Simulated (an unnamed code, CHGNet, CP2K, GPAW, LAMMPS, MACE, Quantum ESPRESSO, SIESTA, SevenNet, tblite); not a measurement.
# Water on Al(100) at 300 K (96 atoms) in SIESTA

Wanted: SIESTA inputs and outputs for water on Al(100) at 300 K (96 atoms), checked against a plane-wave reference.

Main program and level: SIESTA 5.4.2; the method is named at each step.

## Step 1: Set-up

The cell holds 96 atoms: 36 Al, 20 O and 40 H. Cell: a = 8.591 Å, b = 8.591 Å, c = 16.805 Å, α = 90.0°, β = 90.0°, γ = 90.0°. It derives from Al (Al(100), 4 layers of 3 x 3 atoms, a = 4.05 A). 20 H2O placed at random, at 0.997 g/cm³, on a fixed slab of Al(100), 4 layers of 3 x 3 atoms, a = 4.05 Å, filling the gap to the slab's periodic image; overlaps pushed apart, then 10 ps at 400 K with 12-6 metals of Heinz, Vaia, Farmer and Naik (J. Phys. Chem. C 112, 17281 (2008)); SPC/E water (Berendsen, Grigera and Straatsma, J. Phys. Chem. 91, 6269 (1987)). Snapshot after 20 ps at 300 K and fixed volume. Regions: solid, 36 atoms (36 Al); liquid, 60 atoms (20 O and 40 H). The structure's axis is c.

The yardstick, on the same geometry:

| Quantity | Value |
| --- | --- |
| method | Kohn-Sham DFT, PBE, SSSP efficiency 1.3.0 pseudopotentials, plane waves (Quantum ESPRESSO 7.5); sssp-pbe-1.3.0-efficiency, cutoffs 60/480 Ry, Γ point |
| r.m.s. force component | 0.534 eV/Å |
| longest force | 1.731 eV/Å |
| pressure | -0.459 GPa |
| time | 4.1 min on 4 MPI ranks of Arm Neoverse V2, shared host |
| CPU time | 17 min |

## Step 2: PBE, DZP, shift 0.01 Ry, mesh 500 Ry

Method: Kohn-Sham DFT, PBE, PseudoDojo 0.4.1 norm-conserving pseudopotentials (converted to PSML), numerical atomic orbitals (DZP), diagonalisation.

The .psml files are PseudoDojo norm-conserving potentials that we converted to this format, checked against plane waves on the same files for H, C, O, Si, Ge and Ca alone.

The input, input.fdf:

```
SystemLabel cell
NumberOfAtoms 96
NumberOfSpecies 3
%block ChemicalSpeciesLabel
  1 13 Al
  2 8 O
  3 1 H
%endblock ChemicalSpeciesLabel
LatticeConstant 1.0 Ang
%block LatticeVectors
  8.59135 0.00000 0.00000
  0.00000 8.59135 0.00000
  0.00000 0.00000 16.80510
%endblock LatticeVectors
PAO.BasisSize DZP
PAO.EnergyShift 0.01 Ry
XC.Functional GGA
XC.Authors PBE
MeshCutoff 500 Ry
%block kgrid_Monkhorst_Pack
  1 0 0 0.0
  0 1 0 0.0
  0 0 1 0.0
%endblock kgrid_Monkhorst_Pack
SolutionMethod diagon
OccupationFunction FD
ElectronicTemperature 580 K
SCF.Mixer.Method Pulay
SCF.Mixer.Weight 0.05
SCF.Mixer.History 8
SCF.Mix Hamiltonian
MaxSCFIterations 300
SCF.DM.Tolerance 1e-04
SCF.H.Tolerance 1.0e-3 eV
WriteForces T
Write.HirshfeldPop T
Write.VoronoiPop T
Write.DM F
Write.H F
XML.Write F
AtomicCoordinatesFormat Fractional
%block AtomicCoordinatesAndAtomicSpecies
  0.16667 0.16667 0.00000 1
  0.50000 0.16667 0.00000 1
  0.83334 0.16667 0.00000 1
  0.16667 0.50000 0.00000 1
  0.50000 0.50000 0.00000 1
  0.83334 0.50000 0.00000 1
  0.16667 0.83334 0.00000 1
  0.50000 0.83334 0.00000 1
  0.83334 0.83334 0.00000 1
  0.00000 0.00000 0.12050 1
  0.33334 0.00000 0.12050 1
  0.66667 0.00000 0.12050 1
  0.00000 0.33334 0.12050 1
  0.33334 0.33334 0.12050 1
  0.66667 0.33334 0.12050 1
  0.00000 0.66667 0.12050 1
  0.33334 0.66667 0.12050 1
  0.66667 0.66667 0.12050 1
  0.16667 0.16667 0.24100 1
  0.50000 0.16667 0.24100 1
  0.83334 0.16667 0.24100 1
  0.16667 0.50000 0.24100 1
  0.50000 0.50000 0.24100 1
  0.83334 0.50000 0.24100 1
  0.16667 0.83334 0.24100 1
  0.50000 0.83334 0.24100 1
  0.83334 0.83334 0.24100 1
  0.00000 0.00000 0.36150 1
  0.33334 0.00000 0.36150 1
  0.66667 0.00000 0.36150 1
  0.00000 0.33334 0.36150 1
  0.33334 0.33334 0.36150 1
  0.66667 0.33334 0.36150 1
  0.00000 0.66667 0.36150 1
  0.33334 0.66667 0.36150 1
  0.66667 0.66667 0.36150 1
  0.65277 0.02541 0.83906 2
  0.76845 0.01505 0.84297 3
  0.62351 0.13797 0.84140 3
  0.35035 0.33040 0.85162 2
  0.32863 0.22072 0.86815 3
  0.46362 0.35326 0.85876 3
  0.13334 0.41116 0.52572 2
  0.05392 0.44247 0.48526 3
  0.13051 0.29567 0.53298 3
  0.75386 0.50029 0.51452 2
  0.64464 0.46720 0.52623 3
  0.76371 0.61519 0.52260 3
  0.50599 0.78413 0.53022 2
  0.50526 0.67488 0.50970 3
  0.61567 0.82268 0.53308 3
  0.68990 0.35744 0.85719 2
  0.80508 0.34311 0.86161 3
  0.66468 0.47105 0.85817 3
  0.26792 0.62238 0.83352 2
  0.27304 0.51220 0.85253 3
[... 36 atom lines left out ...]
  0.51031 0.69665 0.85865 3
  0.15308 0.07909 0.52899 2
  0.03846 0.09930 0.52949 3
  0.17221 0.96449 0.52541 3
%endblock AtomicCoordinatesAndAtomicSpecies
```

The run is started by

```console
$ OMP_NUM_THREADS=1 mpirun -np 2 siesta < input.fdf > output.txt
```

The program printed:

```text
Version         : 5.4.2
reinit: System Name:
reinit: System Label: cell
initatom: Reading input for the pseudopotentials and atomic orbitals ----------
Species number:   1 Atomic number:   13 Label: Al
Species number:   2 Atomic number:    8 Label: O
Species number:   3 Atomic number:    1 Label: H
Ground state valence configuration (from tables):   3s02  3p01  3d00  4f00
Ground state valence configuration (from tables):   2s02  2p04  3d00  4f00
Ground state valence configuration (from tables):   1s01  2p00  3d00  4f00
---- Processing specs for species: Al
GGA--PBE XC_GGA_X_PBE--XC_GGA_C_PBE pb
---- Processing specs for species: O
GGA--PBE XC_GGA_X_PBE--XC_GGA_C_PBE pb
---- Processing specs for species: H
GGA--PBE XC_GGA_X_PBE--XC_GGA_C_PBE pb
Al pseudopotential only contains V_ls up to l=2 -- lmxkb reset.
O pseudopotential only contains V_ls up to l=2 -- lmxkb reset.
H pseudopotential only contains V_ls up to l=1 -- lmxkb reset.
Using PAO.SplitTailNorm
%block ChemicalSpeciesLabel
    1   13 Al                      # Species index, atomic number, species label
    2    8 O                       # Species index, atomic number, species label
    3    1 H                       # Species index, atomic number, species label
%endblock ChemicalSpeciesLabel
%block PAO.Basis                 # Define Basis set
Al                    2                    # Species label, number of l-shells
 n=3   0   2                         # n, l, Nzeta
   6.130      4.449
   1.000      1.000
 n=3   1   2 P   1                   # n, l, Nzeta, Polarization, NzetaPol
   7.969      5.883
   1.000      1.000
O                     2                    # Species label, number of l-shells
 n=2   0   2                         # n, l, Nzeta
   3.532      2.299
   1.000      1.000
 n=2   1   2 P   1                   # n, l, Nzeta, Polarization, NzetaPol
   4.300      2.782
   1.000      1.000
H                     1                    # Species label, number of l-shells
 n=1   0   2 P   1                   # n, l, Nzeta, Polarization, NzetaPol
   5.233      3.529
   1.000      1.000
%endblock PAO.Basis
coor:   Atomic-coordinates input format  =     Fractional
siesta: System type = bulk
initatomlists: Number of atoms, orbitals, and projectors:     96   928  1108
siesta: ******************** Simulation parameters ****************************
Total number of electrons:   268.000000
Total ionic charge:   268.000000
 Kpoints in:            1 . Kpoints trimmed:            1
siesta: k-grid: Number of k-points = 1
siesta: k-points from Monkhorst-Pack grid
siesta: k-cutoff (effective) =     4.296 Ang
siesta: k-point supercell and displacements
siesta: k-grid:     1     0     0      0.000
siesta: k-grid:     0     1     0      0.000
siesta: k-grid:     0     0     1      0.000
                     ====================================
                        Single-point calculation
                     ====================================
outcell: Unit cell vectors (Ang):
        8.591350    0.000000    0.000000
        0.000000    8.591350    0.000000
        0.000000    0.000000   16.805100
outcell: Cell vector modules (Ang)   :    8.591350    8.591350   16.805100
outcell: Cell angles (23,13,12) (deg):     90.0000     90.0000     90.0000
outcell: Cell volume (Ang**3)        :   1240.4062
Gamma-point calculation with interaction between periodic images
Gamma-point calculation with interaction between periodic images
Some features might not work optimally:
Some features might not work optimally:
e.g. DM initialization from atomic data
e.g. DM initialization from atomic data
new_DM -- step:     1
Initializing Density Matrix...
Attempting to read DM from file... Failed...
DM filled with atomic data:
InitMesh: MESH = 120 x 120 x 240 = 3456000
InitMesh: Mesh cutoff (required, used) =   500.000   539.190 Ry
stepf: Fermi-Dirac step function
        iscf     Eharris(eV)        E_KS(eV)     FreeEng(eV)     dDmax    Ef(eV) dHmax(eV)
   scf:    1   -11742.546422   -11847.088875   -11847.320577  1.538448 -4.533168  9.433991
   scf:    2   -11880.669111   -11869.725015   -11870.006200  0.068697 -4.290400  4.360158
   scf:    3   -11876.600837   -11873.897999   -11874.189013  0.024074 -4.191555  4.695014
   scf:    4   -11879.490695   -11876.850436   -11877.157032  0.022891 -4.155808  3.128921
   scf:    5   -11881.591208   -11880.522195   -11880.935325  0.065723 -4.011611  0.579388
   scf:    6   -11880.374355   -11880.558241   -11880.957294  0.011929 -3.988148  0.539995
[...]
scf:   18   -11880.655535   -11880.655582   -11881.078061  0.000129 -3.982003  0.001538
   scf:   19   -11880.655533   -11880.655557   -11881.078062  0.000038 -3.981955  0.001518
   scf:   20   -11880.655414   -11880.655486   -11881.078063  0.000077 -3.981834  0.000577
SCF Convergence by DM+H criterion
max |DM_out - DM_in|         :     0.0000773099
max |H_out - H_in|      (eV) :     0.0005774942
SCF cycle converged after 20 iterations
Using DM_out to compute the final energy and forces
siesta: E_KS(eV) =           -11880.6555
siesta: E_KS - E_eggbox =    -11880.6555
siesta: Atomic forces (eV/Ang):
     1   -0.085959   -0.038127    1.215082
     2    0.017070   -0.181772    1.343451
     3    0.153091   -0.252485    1.284875
     4    0.010939    0.047675    1.351625
     5   -0.092398   -0.058256    1.421794
     6    0.050832    0.189026    1.431086
[...]
94   -0.088104    0.472132    0.372267
    95    0.469946   -0.278610   -0.345513
    96   -0.634981   -0.036679    0.071142
----------------------------------------
   Tot   -0.003051    0.004758    0.008451
----------------------------------------
   Max    1.598939
   Res    0.466025    sqrt( Sum f_i^2 / 3N )
----------------------------------------
   Max    1.598939    constrained
Stress tensor Voigt[x,y,z,yz,xz,xy] (kbar):        4.57        4.55       11.54       -4.57       -1.08       -3.02
(Free)E + p*V (eV/cell)   -11886.4090
Target enthalpy (eV/cell)   -11881.0781
siesta: Program's energy decomposition (eV):
siesta: Ebs     =     -3241.222614
siesta: Eions   =     19543.848720
siesta: Ena     =      4989.703668
siesta: Ekin    =      7462.437890
siesta: Enl     =     -1146.760476
siesta: DEna    =        40.824752
siesta: DUscf   =        14.717712
siesta: Ex      =     -3374.071296
siesta: Ec      =      -323.659015
siesta: Exc     =     -3697.730311
siesta: Eharris =    -11880.655414
siesta: Etot    =    -11880.655486
siesta: FreeEng =    -11881.078063
siesta: Final energy (eV):
siesta:  Band Struct. =   -3241.222614
siesta:       Kinetic =    7462.437890
siesta:       Hartree =    5901.712197
siesta:         Exch. =   -3374.071296
siesta:         Corr. =    -323.659015
siesta:   Exch.-corr. =   -3697.730311
siesta:  Ion-electron =  -18434.704589
siesta:       Ion-ion =   -3112.370672
siesta:         Total =  -11880.655486
siesta:         Fermi =      -3.981834
siesta: Stress tensor (static) (eV/Ang**3):
siesta:     0.002851   -0.001885   -0.000672
siesta:    -0.001885    0.002837   -0.002855
siesta:    -0.000672   -0.002855    0.007205
siesta: Cell volume =       1240.406191 Ang**3
siesta: Pressure (static):
siesta:                Solid            Molecule  Units
siesta:          -0.00004681          0.00026968  Ry/Bohr**3
siesta:          -0.00429772          0.02476047  eV/Ang**3
siesta:          -6.88571154         39.67065436  kBar
    Orbital volume contribution        =          56.707900 eV
    (Free)E + p_basis*V_orbitals       =      -11824.370163 eV
    (Free)Eharris+ p_basis*V_orbitals  =      -11824.370091 eV
Hirshfeld Atomic Populations:
Atom #   charge [q] valence [e]  Species
     1     0.000716    2.999284  Al
     2    -0.004976    3.004976  Al
     3     0.014475    2.985525  Al
     4     0.017473    2.982527  Al
     5     0.000570    2.999430  Al
     6    -0.004270    3.004270  Al
[...]
37    -0.181303    6.181303  O
    38     0.075305    0.924695  H
    39     0.097761    0.902239  H
    40    -0.165892    6.165892  O
    41     0.066129    0.933871  H
    42     0.091885    0.908115  H
    43    -0.184207    6.184207  O
    44     0.062389    0.937611  H
    45     0.092256    0.907744  H
    46    -0.212209    6.212209  O
[...]
49    -0.189838    6.189838  O
[...]
52    -0.167401    6.167401  O
[...]
--------------------
 Total    -0.000005
Voronoi Atomic Populations:
Atom #   charge [q] valence [e]  Species
[...]
34    -0.000934    3.000934  Al
    35     0.008910    2.991090  Al
    36     0.017925    2.982075  Al
[...]
88    -0.124386    6.124386  O
[...]
91    -0.162482    6.162482  O
[...]
93     0.102274    0.897726  H
    94    -0.191049    6.191049  O
    95     0.066669    0.933331  H
    96     0.080179    0.919821  H
--------------------
 Total    -0.000005
```

Banners, paths, timers and routine set-up lines are dropped from the logs unmarked, and long logs keep their key lines alone; longer cuts are marked.

Compared with the plane-wave run:

| Quantity | Value |
| --- | --- |
| r.m.s. force component | 0.466 eV/Å |
| r.m.s. difference of force components | 160.7 meV/Å |
| longest difference of force vectors | 471.9 meV/Å |
| force difference over r.m.s. force | 30.1 % |
| slope of forces against the reference's | 0.8355 |
| correlation of force components | 0.9574 |
| pressure | -0.6886 GPa |
| pressure difference | -0.2296 GPa |

This run lies far from the reference in forces at the same functional.

Length of the force difference by element (eV/Å):

| element | atoms | mean | most |
| --- | --- | --- | --- |
| Al | 36 | 0.047 | 0.10 |
| H | 40 | 0.32 | 0.43 |
| O | 20 | 0.39 | 0.47 |

Local excerpt of 9 atoms (numbers count through the whole input) about O82, picked at random; x, y, z are measured from there.

```
atom      x      y      z  distance (Å)  bonds  Hirshfeld charge (e)     Fx     Fy  Fz (eV/Å)
 O82   0.00   0.00   0.00          0.00      2                 -0.14  -0.25   0.04      -0.49
 H83   0.10   0.58  -0.81          1.00      1                  0.10  -0.72  -0.22      -0.05
 H84  -0.93   0.09   0.36          1.00      1                  0.09   0.47   0.20      -0.30
 H57   1.71  -0.07   0.12          1.72      1                  0.07   0.54  -0.51       0.47
 H74   0.23  -1.77   0.09          1.79      1                  0.08   0.72   0.04      -0.30
 O55   2.66  -0.39   0.07          2.69      2                 -0.22   0.10   0.69      -0.40
 O73   0.51  -2.72   0.28          2.78      2                 -0.17   0.05  -0.22      -0.49
 O91  -2.87   0.44   0.55          2.96      2                 -0.17  -0.28  -0.34      -0.24
 H71   0.72   2.84   0.70          3.01      1                  0.08  -0.12   0.33      -0.12
```

Forces lie 30 % from the reference's.

## Step 3: PBE, SZ, shift 0.01 Ry, mesh 500 Ry

Method: Kohn-Sham DFT, PBE, PseudoDojo 0.4.1 norm-conserving pseudopotentials (converted to PSML), numerical atomic orbitals (SZ), diagonalisation.

Edit input.fdf of step 2 so:

```diff
@@ -14,3 +14,3 @@
 %endblock LatticeVectors
-PAO.BasisSize DZP
+PAO.BasisSize SZ
 PAO.EnergyShift 0.01 Ry
```

The run is started by

```console
$ OMP_NUM_THREADS=1 siesta < input.fdf > output.txt
```

The program printed:

```text
Version         : 5.4.2
reinit: System Name:
reinit: System Label: cell
initatom: Reading input for the pseudopotentials and atomic orbitals ----------
Species number:   1 Atomic number:   13 Label: Al
Species number:   2 Atomic number:    8 Label: O
Species number:   3 Atomic number:    1 Label: H
Ground state valence configuration (from tables):   3s02  3p01  3d00  4f00
[... lines left out ...]
SCF Convergence by DM+H criterion
[... lines left out ...]
SCF cycle converged after 20 iterations
[... lines left out ...]
   Max    4.713262
[... lines left out ...]
   Max    4.713262    constrained
Stress tensor Voigt[x,y,z,yz,xz,xy] (kbar):     -118.17     -115.50      -91.45        7.58       -3.39        2.93
[... lines left out ...]
siesta: FreeEng =    -11797.703883
[... lines left out ...]
siesta:         Fermi =      -3.560114
[... lines left out ...]
siesta:         108.37433476        104.61936677  kBar
[... lines left out ...]
    (Free)E + p_basis*V_orbitals       =      -11770.805904 eV
    (Free)Eharris+ p_basis*V_orbitals  =      -11770.805905 eV
Hirshfeld Atomic Populations:
Atom #   charge [q] valence [e]  Species
     1    -0.003483    3.003483  Al
     2    -0.016762    3.016762  Al
     3     0.010123    2.989877  Al
[...]
37    -0.232641    6.232641  O
    38     0.104055    0.895945  H
    39     0.126165    0.873835  H
    40    -0.215225    6.215225  O
    41     0.095791    0.904209  H
[...]
43    -0.232785    6.232785  O
[...]
--------------------
 Total    -0.000009
Voronoi Atomic Populations:
Atom #   charge [q] valence [e]  Species
[...]
35     0.026690    2.973310  Al
    36     0.029917    2.970083  Al
[...]
91    -0.293469    6.293469  O
[...]
94    -0.324841    6.324841  O
    95     0.132409    0.867591  H
    96     0.147354    0.852646  H
--------------------
 Total    -0.000009
```

Numbers from this run, and their distance from the reference:

- r.m.s. force component: 1.941 eV/Å
- r.m.s. difference of force components: 2210 meV/Å
- longest difference of force vectors: 5497 meV/Å
- force difference over r.m.s. force: 413.9 %
- slope of forces against the reference's: -1.46
- correlation of force components: -0.4018
- pressure: 10.84 GPa
- pressure difference: 11.3 GPa

This is a coarse setting, run to see what it loses.

Against the first run (30 %), the force difference from the reference is 414 %, with 264 basis functions against 928: the smaller basis costs accuracy.

## Step 4: PBE, DZP, shift 0.04 Ry, mesh 500 Ry

Method: Kohn-Sham DFT, PBE, PseudoDojo 0.4.1 norm-conserving pseudopotentials (converted to PSML), numerical atomic orbitals (DZP), diagonalisation.

Edit input.fdf of step 3 so:

```diff
@@ -14,4 +14,4 @@
 %endblock LatticeVectors
-PAO.BasisSize SZ
-PAO.EnergyShift 0.01 Ry
+PAO.BasisSize DZP
+PAO.EnergyShift 0.04 Ry
 XC.Functional GGA
```

The run is started by

```console
$ OMP_NUM_THREADS=1 mpirun -np 2 siesta < input.fdf > output.txt
```

The program printed:

```text
Version         : 5.4.2
reinit: System Name:
reinit: System Label: cell
initatom: Reading input for the pseudopotentials and atomic orbitals ----------
Species number:   1 Atomic number:   13 Label: Al
Species number:   2 Atomic number:    8 Label: O
Species number:   3 Atomic number:    1 Label: H
Ground state valence configuration (from tables):   3s02  3p01  3d00  4f00
Ground state valence configuration (from tables):   2s02  2p04  3d00  4f00
Ground state valence configuration (from tables):   1s01  2p00  3d00  4f00
---- Processing specs for species: Al
[... lines left out ...]
        iscf     Eharris(eV)        E_KS(eV)     FreeEng(eV)     dDmax    Ef(eV) dHmax(eV)
[... lines left out ...]
SCF Convergence by DM+H criterion
[... lines left out ...]
SCF cycle converged after 20 iterations
[... lines left out ...]
   Max    1.924564
[... lines left out ...]
   Max    1.924564    constrained
Stress tensor Voigt[x,y,z,yz,xz,xy] (kbar):       32.75       31.72       38.25       -4.23       -1.07       -3.39
[... lines left out ...]
siesta: FreeEng =    -11865.772232
[... lines left out ...]
siesta:         Fermi =      -2.372785
[... lines left out ...]
siesta:    -0.002116    0.019801   -0.002639
siesta:    -0.000666   -0.002639    0.023874
siesta: Cell volume =       1240.406191 Ang**3
siesta: Pressure (static):
siesta:                Solid            Molecule  Units
siesta:          -0.00023276          0.00007671  Ry/Bohr**3
siesta:          -0.02137130          0.00704301  eV/Ang**3
siesta:         -34.24059612         11.28413931  kBar
    Orbital volume contribution        =          30.165914 eV
    (Free)E + p_basis*V_orbitals       =      -11835.606318 eV
    (Free)Eharris+ p_basis*V_orbitals  =      -11835.606250 eV
Hirshfeld Atomic Populations:
Atom #   charge [q] valence [e]  Species
     1    -0.006135    3.006135  Al
     2    -0.011628    3.011628  Al
     3     0.008293    2.991707  Al
[...]
37    -0.094437    6.094437  O
    38     0.027706    0.972294  H
    39     0.060752    0.939248  H
    40    -0.076022    6.076022  O
    41     0.023125    0.976875  H
[...]
43    -0.096605    6.096605  O
[...]
--------------------
 Total    -0.000104
Voronoi Atomic Populations:
Atom #   charge [q] valence [e]  Species
[...]
35     0.042025    2.957975  Al
    36     0.051612    2.948388  Al
[...]
91    -0.059146    6.059146  O
[...]
94    -0.070912    6.070912  O
    95    -0.005565    1.005565  H
    96    -0.011776    1.011776  H
--------------------
 Total    -0.000105
```

Numbers from this run, and their distance from the reference:

- r.m.s. force component: 0.5306 eV/Å
- r.m.s. difference of force components: 191.4 meV/Å
- longest difference of force vectors: 884.2 meV/Å
- force difference over r.m.s. force: 35.84 %
- slope of forces against the reference's: 0.9296
- correlation of force components: 0.9354
- pressure: -3.424 GPa
- pressure difference: -2.965 GPa

This is a coarse setting, run to see what it loses.

Against the first run (30 %), the force difference from the reference is 36 %.

(Continued in part 2 of 2.)

[Also dropped from logs without a mark: logging warnings of Python, and SIESTA's first energy breakdown and zero terms.]

[Logs are printed without paths, hosts, clocks, repeated set-up lines and the standing remarks that a program may print on its own settings, such as how far it seeks lower states.]

[Hosts, paths, dates, database ids (printed as entryN), source tags and the programs' standing remarks are cut or masked in the printed files.]
